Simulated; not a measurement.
# V_N in AlN (P6_3mc), charge 0

One charge state (0) of a vacancy in AlN (P6_3mc), run in a cell of 72 host atoms with 1 N taken out.

Method: plane-wave PAW DFT, PBEsol and HSE06; relaxation and single points of a defect supercell.

## (1) Set-up

The cell holds 71 atoms: 36 Al and 35 N. Its edges and angles: a = 9.341 Å, b = 9.341 Å, c = 9.967 Å, α = 90.0°, β = 90.0°, γ = 120.0°. It derives from AlN (space group P6_3mc). Nearest the centre at fractional (0.556, 0.444, 0.440): Al26 at 1.89 Å, Al57 at 1.89 Å, Al34 at 1.89 Å, Al33 at 1.90 Å, N32 at 3.07 Å, N63 at 3.07 Å, N28 at 3.07 Å, N59 at 3.07 Å.

Structure file:

```xyz
71
Lattice="9.3408 0.0000 0.0000 -4.6704 8.0894 0.0000 0.0000 0.0000 9.9674" Properties=species:S:1:pos:R:3 pbc="T T T"
Al    1.5568    0.8988    2.4870
Al    0.0000    1.7976    4.9789
N     1.5568    0.8988    4.3904
N     0.0000    1.7976    1.8986
Al    1.5568    0.8988    7.4707
Al    0.0000    1.7976    9.9625
N     1.5568    0.8988    9.3741
N     0.0000    1.7976    6.8823
Al    0.0000    3.5953    2.4870
Al   -1.5568    4.4941    4.9789
N     0.0000    3.5953    4.3904
N    -1.5568    4.4941    1.8986
Al    0.0000    3.5953    7.4707
Al   -1.5568    4.4941    9.9625
N     0.0000    3.5953    9.3741
N    -1.5568    4.4941    6.8823
Al   -1.5568    6.2917    2.4870
Al   -3.1136    7.1906    4.9789
N    -1.5568    6.2917    4.3904
N    -3.1136    7.1906    1.8986
Al   -1.5568    6.2917    7.4707
Al   -3.1136    7.1906    9.9625
N    -1.5568    6.2917    9.3741
N    -3.1136    7.1906    6.8823
Al    4.6704    0.8988    2.4870
Al    3.1136    1.7976    4.9789
N     4.6704    0.8988    4.3904
N     3.1136    1.7976    1.8986
Al    4.6704    0.8988    7.4707
Al    3.1136    1.7976    9.9625
N     4.6704    0.8988    9.3741
N     3.1136    1.7976    6.8823
Al    3.1136    3.5953    2.4870
Al    1.5568    4.4941    4.9789
N     1.5568    4.4941    1.8986
Al    3.1136    3.5953    7.4707
Al    1.5568    4.4941    9.9625
N     3.1136    3.5953    9.3741
N     1.5568    4.4941    6.8823
Al    1.5568    6.2917    2.4870
Al    0.0000    7.1906    4.9789
N     1.5568    6.2917    4.3904
N     0.0000    7.1906    1.8986
Al    1.5568    6.2917    7.4707
Al    0.0000    7.1906    9.9625
N     1.5568    6.2917    9.3741
N     0.0000    7.1906    6.8823
Al    7.7840    0.8988    2.4870
Al    6.2272    1.7976    4.9789
N     7.7840    0.8988    4.3904
N     6.2272    1.7976    1.8986
Al    7.7840    0.8988    7.4707
Al    6.2272    1.7976    9.9625
N     7.7840    0.8988    9.3741
N     6.2272    1.7976    6.8823
Al    6.2272    3.5953    2.4870
Al    4.6704    4.4941    4.9789
N     6.2272    3.5953    4.3904
N     4.6704    4.4941    1.8986
Al    6.2272    3.5953    7.4707
Al    4.6704    4.4941    9.9625
N     6.2272    3.5953    9.3741
N     4.6704    4.4941    6.8823
Al    4.6704    6.2917    2.4870
Al    3.1136    7.1906    4.9789
N     4.6704    6.2917    4.3904
N     3.1136    7.1906    1.8986
Al    4.6704    6.2917    7.4707
Al    3.1136    7.1906    9.9625
N     4.6704    6.2917    9.3741
N     3.1136    7.1906    6.8823
```

Screening for the image-charge correction: ε∞ = (4.49, 4.49, 4.72), ε0 = (8.15, 8.15, 9.65), computed on the host (DFPT, PBEsol, on the r2SCAN cell), and a cell off the functional's own equilibrium shifts the ionic part.

The cell's shortest repeat is 9.3 Å.

The run is spin-polarised, with the moment locked to 1 μB.

## (2) Relaxation, PBEsol

Random displacements of about 0.04 Å break the site symmetry at the start, so that the relaxation can reach a distorted minimum if there is one. Forces are taken at one point at (¼, ¼, ¼). The electron count is odd, so at least one spin is unpaired; this run locks the moment at 1 μB.

q0_M1.relax/input.yaml

```yaml
crystal:
  lattice:
    - [3.11360731, 3.0e-08, 0.0]
    - [-1.55680368, 2.69646302, 0.0]
    - [0.0, 0.0, 4.98367666]
  atoms:
    - { symbol: Al, position: [0.666667, 0.333333, 0.499034] }
    - { symbol: Al, position: [0.333333, 0.666667, 0.999034] }
    - { symbol: "N", position: [0.666667, 0.333333, 0.880966] }
    - { symbol: "N", position: [0.333333, 0.666667, 0.380966] }
  supercell: [3, 3, 2]
  defects: [{ vacancy: 34 }]
basis:
  ecutwfc: 420
  xc_grid: 2
hamiltonian:
  xc: pbesol
  pseudopotentials: { kind: paw, paw: { folder: soft_1 }, xc_functional: pbe }
kpoints:
  mp_grid: { grid: [1, 1, 1], shift: [0.25, 0.25, 0.25] }
magnetization:
  spin_polarized: true
  initial_magnetization: 1
  spin_locking: { lock_magnetization: hard }
scf:
  occupations: { method: fixed }
  max_iter: 60
output:
  forces: true
  charged_corrections:
    epsilon: [4.49, 4.49, 4.72]
    static_epsilon: [8.15, 8.15, 9.65]
    defect_position: [0.555556, 0.444444, 0.440482]
relax:
  f_tol: 0.02
  max_steps: 60
  random_displacement: { amplitude: 0.04, seed: 8749 }
checkpoint:
  write: "../q0_M1.relax.run"
  compress: false
  write_wavefunctions: true
  write_every: 100000
```

On the command line:

```sh
$ dft run input.yaml --threads 8 --pin off --max-ram 18841MiB --backend cpu --events-out ev --progress --plain --runs-dir out
```

Numbers of over 12 decimals in the logs are rounded to 6 here.

Output:

```text
[... repeated set-up lines and file paths are left out, and long positions are rounded to six places ...]
Engine: dft, aarch64-unknown-linux-gnu
Pseudopotentials: kind: paw
Pseudopotential: Al, paw, valence charge 3, recommended cutoff 420 eV (normal), soft_1/Al.paw
Pseudopotential: N, paw, valence charge 5, recommended cutoff 420 eV (normal), soft_1/N.paw
Functional definition: PBEsol
  exchange = pbesol_x
  correlation = pbesol_c
Crystal: 71 atoms, lattice volume = 753.149 Å³
Basis set: ecut = 420 eV, 14757 PW (Γ), exchange–correlation on 128×128×144 points (8 copies of the dense FFT grid, shifted against one another)
Bands: 213, of which v1, the nominal top of the filled ones, is band 142 counted from 1 (141 counted from 0)
Symmetry: 1 space group operations
k-points: 1
Non-local potential: Al, projectors of the file, l = 0: 2, l = 1: 2, l = 2: 1
Non-local potential: N, projectors of the file, l = 0: 2, l = 1: 2, l = 2: 1
PAW form: soft (Blöchl's): semilocal exchange-correlation on the pseudo side does not see the compensation charge
PAW frozen core: Al, regenerated for the run's functional, and the local potential with it (the file was generated under x = pbe(κ = 0.804, μ = 0.219515), c = pbe(β = 0.066725))
PAW frozen core: N, regenerated for the run's functional, and the local potential with it (the file was generated under x = pbe(κ = 0.804, μ = 0.219515), c = pbe(β = 0.066725))
PAW one-centre angular grid: Al, 110 points (default); XC on 64 Gauss nodes
PAW one-centre angular grid: N, 110 points (default); XC on 64 Gauss nodes
Initial density: superposition of atomic densities (chi_scale 0.1, normalization cell, long waves kept (reshape's long-wave potential 0.21 eV rms))
Starting moments: Σ|m| = 1 μB on 71 of 71 sites
Initial wavefunctions: pseudopotential atomic-orbital guess
Functional: x = pbesol(κ = 0.804, μ = 0.123457), c = pbesol(β = 0.046)
SCF iter   1: F=—  HF=-32276.308091 eV  |F-HF|=—  |Δ(HF+E_count)|=         —  Δρ=6.43e-2 (↑6.37e-2 ↓6.43e-2)  dr2=1.52e2  dr2_m=4.18e-2  M=1.000 μB ∫|m|=1.004 μB  β_m=0.30  ethr=3.10e-3  ⟨swp⟩=5.0  Hψ=1326  notcnv=0  defer=138
preconditioner: auto → Resta (q_TF=auto, 2.318 Å⁻¹)  ε∞=3.6  [insulator: Δε(μ)=0.163 eV  Ē_g=14.038 eV  n_scr=144 (ndim 8)  ℏωp=22.8 eV  f_vac=0.000  ε∞_Penn≈3.6]
spin=Collinear: Resta preconditioning applied to the charge; magnetization (m = ρ↑ − ρ↓) channel mixes plain (no charge-response kernel on spin).
SCF iter   2: F=—  HF=-32240.514388 eV  |F-HF|=—  |Δ(HF+E_count)|=    3.58e1  Δρ=3.10e-2 (↑3.05e-2 ↓3.10e-2)  dr2=3.51e1  dr2_m=2.67e-2  M=1.000 μB ∫|m|=1.010 μB  β_m=0.42  ethr=3.10e-3  ⟨swp⟩=3.0  Hψ=738  notcnv=0  defer=135
SCF iter   3: F=—  HF=-32230.399616 eV  |F-HF|=—  |Δ(HF+E_count)|=    1.01e1  Δρ=1.33e-2 (↑1.33e-2 ↓1.32e-2)  dr2=2.99e0  dr2_m=5.66e-3  M=1.000 μB ∫|m|=1.028 μB  β_m=0.69  ethr=3.10e-3  ⟨swp⟩=2.0  Hψ=712  notcnv=0  defer=138
SCF iter   4: F=—  HF=-32229.693501 eV  |F-HF|=—  |Δ(HF+E_count)|=   7.06e-1  Δρ=1.30e-3 (↑1.30e-3 ↓1.26e-3)  dr2=4.22e-2  dr2_m=1.64e-4  M=1.000 μB ∫|m|=1.056 μB  β_m=0.75  ethr=1.05e-3  ⟨swp⟩=2.0  Hψ=373  notcnv=0  defer=139
SCF iter   5: F=—  HF=-32229.699913 eV  |F-HF|=—  |Δ(HF+E_count)|=   6.41e-3  Δρ=5.72e-4 (↑5.72e-4 ↓5.42e-4)  dr2=8.98e-3  dr2_m=4.27e-5  M=1.000 μB ∫|m|=1.058 μB  β_m=0.73  ethr=1.49e-5  ⟨swp⟩=2.5  Hψ=635  notcnv=0  defer=139
SCF iter   6: F=—  HF=-32229.700203 eV  |F-HF|=—  |Δ(HF+E_count)|=   2.90e-4  Δρ=2.44e-4 (↑2.44e-4 ↓2.23e-4)  dr2=1.45e-3  dr2_m=1.23e-5  M=1.000 μB ∫|m|=1.059 μB  β_m=0.76  ethr=3.17e-6  ⟨swp⟩=2.0  Hψ=565  notcnv=0  defer=139
SCF iter   7: F=—  HF=-32229.700380 eV  |F-HF|=—  |Δ(HF+E_count)|=   1.76e-4  Δρ=8.06e-5 (↑8.06e-5 ↓7.85e-5)  dr2=1.76e-4  dr2_m=5.27e-7  M=1.000 μB ∫|m|=1.059 μB  β_m=0.79  ethr=5.14e-7  ⟨swp⟩=2.5  Hψ=491  notcnv=0  defer=139
SCF iter   8: F=—  HF=-32229.700407 eV  |F-HF|=—  |Δ(HF+E_count)|=   2.79e-5  Δρ=3.36e-5 (↑3.36e-5 ↓2.88e-5)  dr2=3.20e-5  dr2_m=3.51e-7  M=1.000 μB ∫|m|=1.059 μB  β_m=0.69  ethr=6.21e-8  ⟨swp⟩=2.0  Hψ=543  notcnv=0  defer=139
SCF iter   9: F=-32229.700404 eV  HF=-32229.700405 eV  |F-HF|=6.46e-8  |Δ(HF+E_count)|=   2.90e-6  Δρ=4.13e-6 (↑4.08e-6 ↓4.13e-6)  dr2=3.91e-7  dr2_m=9.70e-9  M=1.000 μB ∫|m|=1.059 μB  ethr=3.53e-9  ⟨swp⟩=3.0  Hψ=992  notcnv=0
SCF 1 converged in 9 iterations: F = -32229.700404 eV  dr2 = 3.91e-7
  greatest PAW one-centre occupation: 0.799 electrons in one spin orbital (limit 2), on the N atom at site 2 (counted from 0), in its partial waves of l = 0
relax step   1: F+E_penalty+E_count = -32229.70040445 eV  Δ(F+E_penalty+E_count) = +0.000e0 eV  max|allowed force component| = 1.783e0 eV/Å  Δτ_max = 0.0000 Å  (9 SCF iters, dr2 threshold 1.00e-5 eV, accepted)
[... the SCF cycles and remarks between the steps are left out from here to the last step ...]
relax step   2: F+E_penalty+E_count = -32230.73848461 eV  Δ(F+E_penalty+E_count) = -1.038e0 eV  max|allowed force component| = 9.181e-1 eV/Å  Δτ_max = 0.0807 Å  (5 SCF iters, dr2 threshold 1.00e-4 eV, accepted)
relax step   3: F+E_penalty+E_count = -32231.17142107 eV  Δ(F+E_penalty+E_count) = -4.329e-1 eV  max|allowed force component| = 1.926e-1 eV/Å  Δτ_max = 0.0574 Å  (5 SCF iters, dr2 threshold 5.27e-5 eV, accepted)
relax step   4: F+E_penalty+E_count = -32231.03473273 eV  Δ(F+E_penalty+E_count) = +1.367e-1 eV  max|allowed force component| = 9.442e-1 eV/Å  Δτ_max = 0.1112 Å  (8 SCF iters, dr2 threshold 2.32e-6 eV, rejected (line search))
relax step   5: F+E_penalty+E_count = -32231.19814314 eV  Δ(F+E_penalty+E_count) = -2.672e-2 eV  max|allowed force component| = 1.084e-1 eV/Å  Δτ_max = 0.0556 Å  (9 SCF iters, accepted)
relax step   6: F+E_penalty+E_count = -32231.20714103 eV  Δ(F+E_penalty+E_count) = -8.998e-3 eV  max|allowed force component| = 1.699e-1 eV/Å  Δτ_max = 0.0285 Å  (8 SCF iters, dr2 threshold 7.35e-7 eV, accepted)
relax step   7: F+E_penalty+E_count = -32231.21093813 eV  Δ(F+E_penalty+E_count) = -3.797e-3 eV  max|allowed force component| = 8.672e-2 eV/Å  Δτ_max = 0.0216 Å  (5 SCF iters, dr2 threshold 9.15e-6 eV, accepted)
relax step   8: F+E_penalty+E_count = -32231.21307716 eV  Δ(F+E_penalty+E_count) = -2.139e-3 eV  max|allowed force component| = 2.784e-2 eV/Å  Δτ_max = 0.0108 Å  (5 SCF iters, dr2 threshold 1.96e-6 eV, accepted)
SCF iter   1: F=—  HF=-32231.212830 eV  |F-HF|=—  |Δ(HF+E_count)|=         —  Δρ=7.22e-5 (↑7.22e-5 ↓7.08e-5)  dr2=1.67e-4  dr2_m=1.12e-6  M=1.000 μB ∫|m|=1.071 μB  β_m=0.30  ethr=6.83e-7  ⟨swp⟩=4.0  Hψ=825  notcnv=0  defer=139
SCF iter   2: F=—  HF=-32231.212800 eV  |F-HF|=—  |Δ(HF+E_count)|=   3.01e-5  Δρ=5.02e-5 (↑5.02e-5 ↓4.89e-5)  dr2=7.80e-5  dr2_m=6.82e-7  M=1.000 μB ∫|m|=1.071 μB  β_m=0.61  ethr=5.91e-8  ⟨swp⟩=1.0  Hψ=442  notcnv=0  defer=134
SCF iter   3: F=—  HF=-32231.213340 eV  |F-HF|=—  |Δ(HF+E_count)|=   5.41e-4  Δρ=1.22e-5 (↑1.22e-5 ↓1.08e-5)  dr2=3.44e-6  dr2_m=5.93e-8  M=1.000 μB ∫|m|=1.071 μB  β_m=0.59  ethr=2.76e-8  ⟨swp⟩=2.0  Hψ=505  notcnv=0  defer=134
SCF iter   4: F=—  HF=-32231.213340 eV  |F-HF|=—  |Δ(HF+E_count)|=   5.62e-7  Δρ=3.99e-6 (↑3.99e-6 ↓3.11e-6)  dr2=3.54e-7  dr2_m=1.04e-8  M=1.000 μB ∫|m|=1.071 μB  β_m=0.77  ethr=1.21e-9  ⟨swp⟩=2.0  Hψ=551  notcnv=0  defer=134
SCF iter   5: F=-32231.213340 eV  HF=-32231.213340 eV  |F-HF|=2.09e-8  |Δ(HF+E_count)|=   1.49e-8  Δρ=1.05e-6 (↑1.05e-6 ↓1.02e-6)  dr2=3.10e-8  dr2_m=2.00e-10  M=1.000 μB ∫|m|=1.071 μB  ethr=3.53e-11  ⟨swp⟩=4.0  Hψ=1002  notcnv=0
SCF 9 converged in 5 iterations: F = -32231.213340 eV  dr2 = 3.10e-8
relax step   9: F+E_penalty+E_count = -32231.21333975 eV  Δ(F+E_penalty+E_count) = -2.626e-4 eV  max|allowed force component| = 3.756e-3 eV/Å  Δτ_max = 0.0029 Å  (5 SCF iters, accepted)
NSCF: frozen V_eff on 1 k-points
the band table was solved once a step of the walk had ended and its energy, with any forces and stress, was formed, with the checks that follow a solve (2344 applications of the Hamiltonian). They found nothing against the state; [...]
SCF converged after 5 iterations
Magnetization: 1.0000 μB (142.0000 up, 141.0000 down)
Absolute magnetization: 1.0748 μB (∫|ρ↑−ρ↓|, with the PAW one-centre terms)
Spin contamination: 0.0039 ħ² per cell (⟨S²⟩ above its minimum at these occupations)
Per-site moments (μB) at R_I (Å): [(-0.000179973, 0.778860), (-5.5938401039660016e-5, 0.778391), (0.015583, 0.773533), [... 68 left out ...]
Free energy (F): -32231.213340 eV
Harris-Foulkes:  -32231.213340 eV  (|F-HF|=2.09e-8)
Internal energy: -32231.213340 eV  (E = F + TS)
E sigma→0 (E₀):  -32231.213340 eV
Fermi energy:    10.049093 (↑ 10.049093, ↓ 7.273818) eV
--- Per-component energies (eV) ---
  E_band       = 483.690483
  E_kinetic    = 5473.799392
  E_local      = -7545.872613  (includes V_loc(G=0)·N_el)
  E_nonlocal   = 1580.838576
  E_hartree    = 2787.768728
  E_xc         = -3465.002595
  E_vxc        = -3754.213522  (∫ρ·V_xc dr)
  E_paw        = -20768.380280  (= ΣΔE_a)
  E_vpaw       = -846.431670  (= ΣTr[D̂ρ^β])
  E_aug_tail   = 0.029382  (compensation charges beyond the density's cutoff)
  E_ewald      = -10296.066394
  E_core_change = 1.672465  (= ΣΔE_core)
  E_smearing   = -0.000000  (= −TS)
  E_closure    = -0.000000  (closes the sum)
  Σ components = -32231.213340   (vs F -32231.213340, Δ=0.00e0)
--- Forces (eV/Å), atoms counted from 1 ---
  atom   1  Al     0.00025357    -0.00019641     0.00018327
  atom   2  Al    -0.00147764     0.00357225    -0.00062023
  [... 23 atoms left out ...]
  atom  26  Al     0.00082088     0.00355516    -0.00249740
  [... 1 atom left out ...]
  atom  28  N      0.00207655    -0.00228936     0.00038486
  [... 3 atoms left out ...]
  atom  32  N     -0.00116668     0.00253467     0.00235461
  atom  33  Al    -0.00225119     0.00049273    -0.00187639
  atom  34  Al    -0.00366260    -0.00121509     0.00046215
  atom  35  N      0.00237905     0.00095957     0.00284200
  [... 3 atoms left out ...]
  atom  39  N      0.00081937    -0.00153381     0.00242985
  [... 17 atoms left out ...]
  atom  57  Al     0.00135909     0.00014782    -0.00236704
  [... 1 atom left out ...]
  atom  59  N     -0.00182937    -0.00085966     0.00046563
  [... 3 atoms left out ...]
  atom  63  N      0.00116360    -0.00056360     0.00097208
  [... 8 atoms left out ...]
  max |Σ_I F_I| component: 2.33e-5 eV/Å
--- Band table (eV) ---
  k-point 0 ↑: bands = ["-7.8764", "-7.5668", "-7.5364", "-7.4208", [... 205 left out ...] "16.6876", "16.7142", "16.7245", "16.9540"]
  k-point 0 ↓: bands = ["-7.8670", "-7.5612", "-7.5261", "-7.4084", [... 205 left out ...] "16.7082", "16.7337", "16.7481", "17.0072"]
--- Relaxed structure (9 steps of the walk, 8 accepted, 0 SCFs on fresh bases) ---
  F+E_penalty+E_count = -32231.21333975 eV   max|allowed force component| = 3.756e-3 eV/Å
  atoms:
    - { symbol: Al, position: [0.220376, 0.108279, 0.249452] }
    - { symbol: Al, position: [0.112355, 0.222788, 0.499751] }
    [... 23 atoms left out ...]
    - { symbol: Al, position: [0.442449, 0.223372, 0.491056] }
    [... 1 atom left out ...]
    - { symbol: N, position: [0.441144, 0.214309, 0.186198] }
    [... 3 atoms left out ...]
    - { symbol: N, position: [0.446845, 0.225826, 0.684530] }
    - { symbol: Al, position: [0.547894, 0.433009, 0.252872] }
    - { symbol: Al, position: [0.457272, 0.559369, 0.500511] }
    - { symbol: N, position: [0.445582, 0.553022, 0.193055] }
    [... 3 atoms left out ...]
    - { symbol: N, position: [0.445409, 0.555740, 0.691627] }
    [... 17 atoms left out ...]
    - { symbol: Al, position: [0.775568, 0.564515, 0.503697] }
    [... 1 atom left out ...]
    - { symbol: N, position: [0.772729, 0.551841, 0.194851] }
    [... 3 atoms left out ...]
    - { symbol: N, position: [0.781344, 0.557174, 0.694262] }
    [... 8 atoms left out ...]
```

It took 50 s on 8 threads of Arm Neoverse V2, shared host; peak memory 2 GiB.

Step by step:

```
step  energy less that of the first step (eV)  largest force component (eV/Å)
   1                                   0.0000                          1.7828
   2                                  -1.0381                          0.9181
   3                                  -1.4710                          0.1926
   4                                  -1.3343                          0.9442
   5                                  -1.4977                          0.1084
   6                                  -1.5067                          0.1699
   7                                  -1.5105                          0.0867
   8                                  -1.5127                          0.0278
   9                                  -1.5129                          0.0038
```

Relaxation step 4 was tried and not accepted.

The atoms that moved most (Å, from the sites as typed, ahead of the random displacement, the mean shift of all atoms taken out):

```
atom      dx      dy      dz  length
Al57  -0.067   0.074   0.038   0.107
Al34   0.098   0.033   0.006   0.103
Al33  -0.022  -0.091   0.030   0.098
Al26  -0.028   0.011  -0.088   0.093
 N28   0.002  -0.062  -0.046   0.078
 N32   0.002   0.031  -0.063   0.070
 N58  -0.053   0.026   0.018   0.062
 N59  -0.034  -0.028   0.040   0.059
```

The largest force component ends at 0.0038 eV/Å, within the tolerance of 0.02 eV/Å. The energy fell by 1.51 eV, counted from the randomly displaced start.

The atoms nearest to the centre after the run:

```
atom  distance (Å)
Al34         1.827
Al26         1.858
Al33         1.872
Al57         1.890
 N32         3.007
 N59         3.013
 N35         3.034
 N58         3.065
 N11         3.069
Al36         3.077
 N39         3.078
 N27         3.111
 N63         3.120
```

(Continued in part 2 of 3.)

[Logs are printed without paths, hosts, clocks, repeated set-up lines and the standing remarks that a program may print on its own settings, such as how far it seeks lower states.]

[Hosts, paths, dates, database ids (printed as entryN), source tags and the programs' standing remarks are cut or masked in the printed files.]

[A defect's name tells the site on which it was built; relaxed atoms can leave that site.]

[For some hosts the program warned that the k-mesh of the response run may be too coarse for force constants and the static dielectric constant; such warnings are not shown here.]
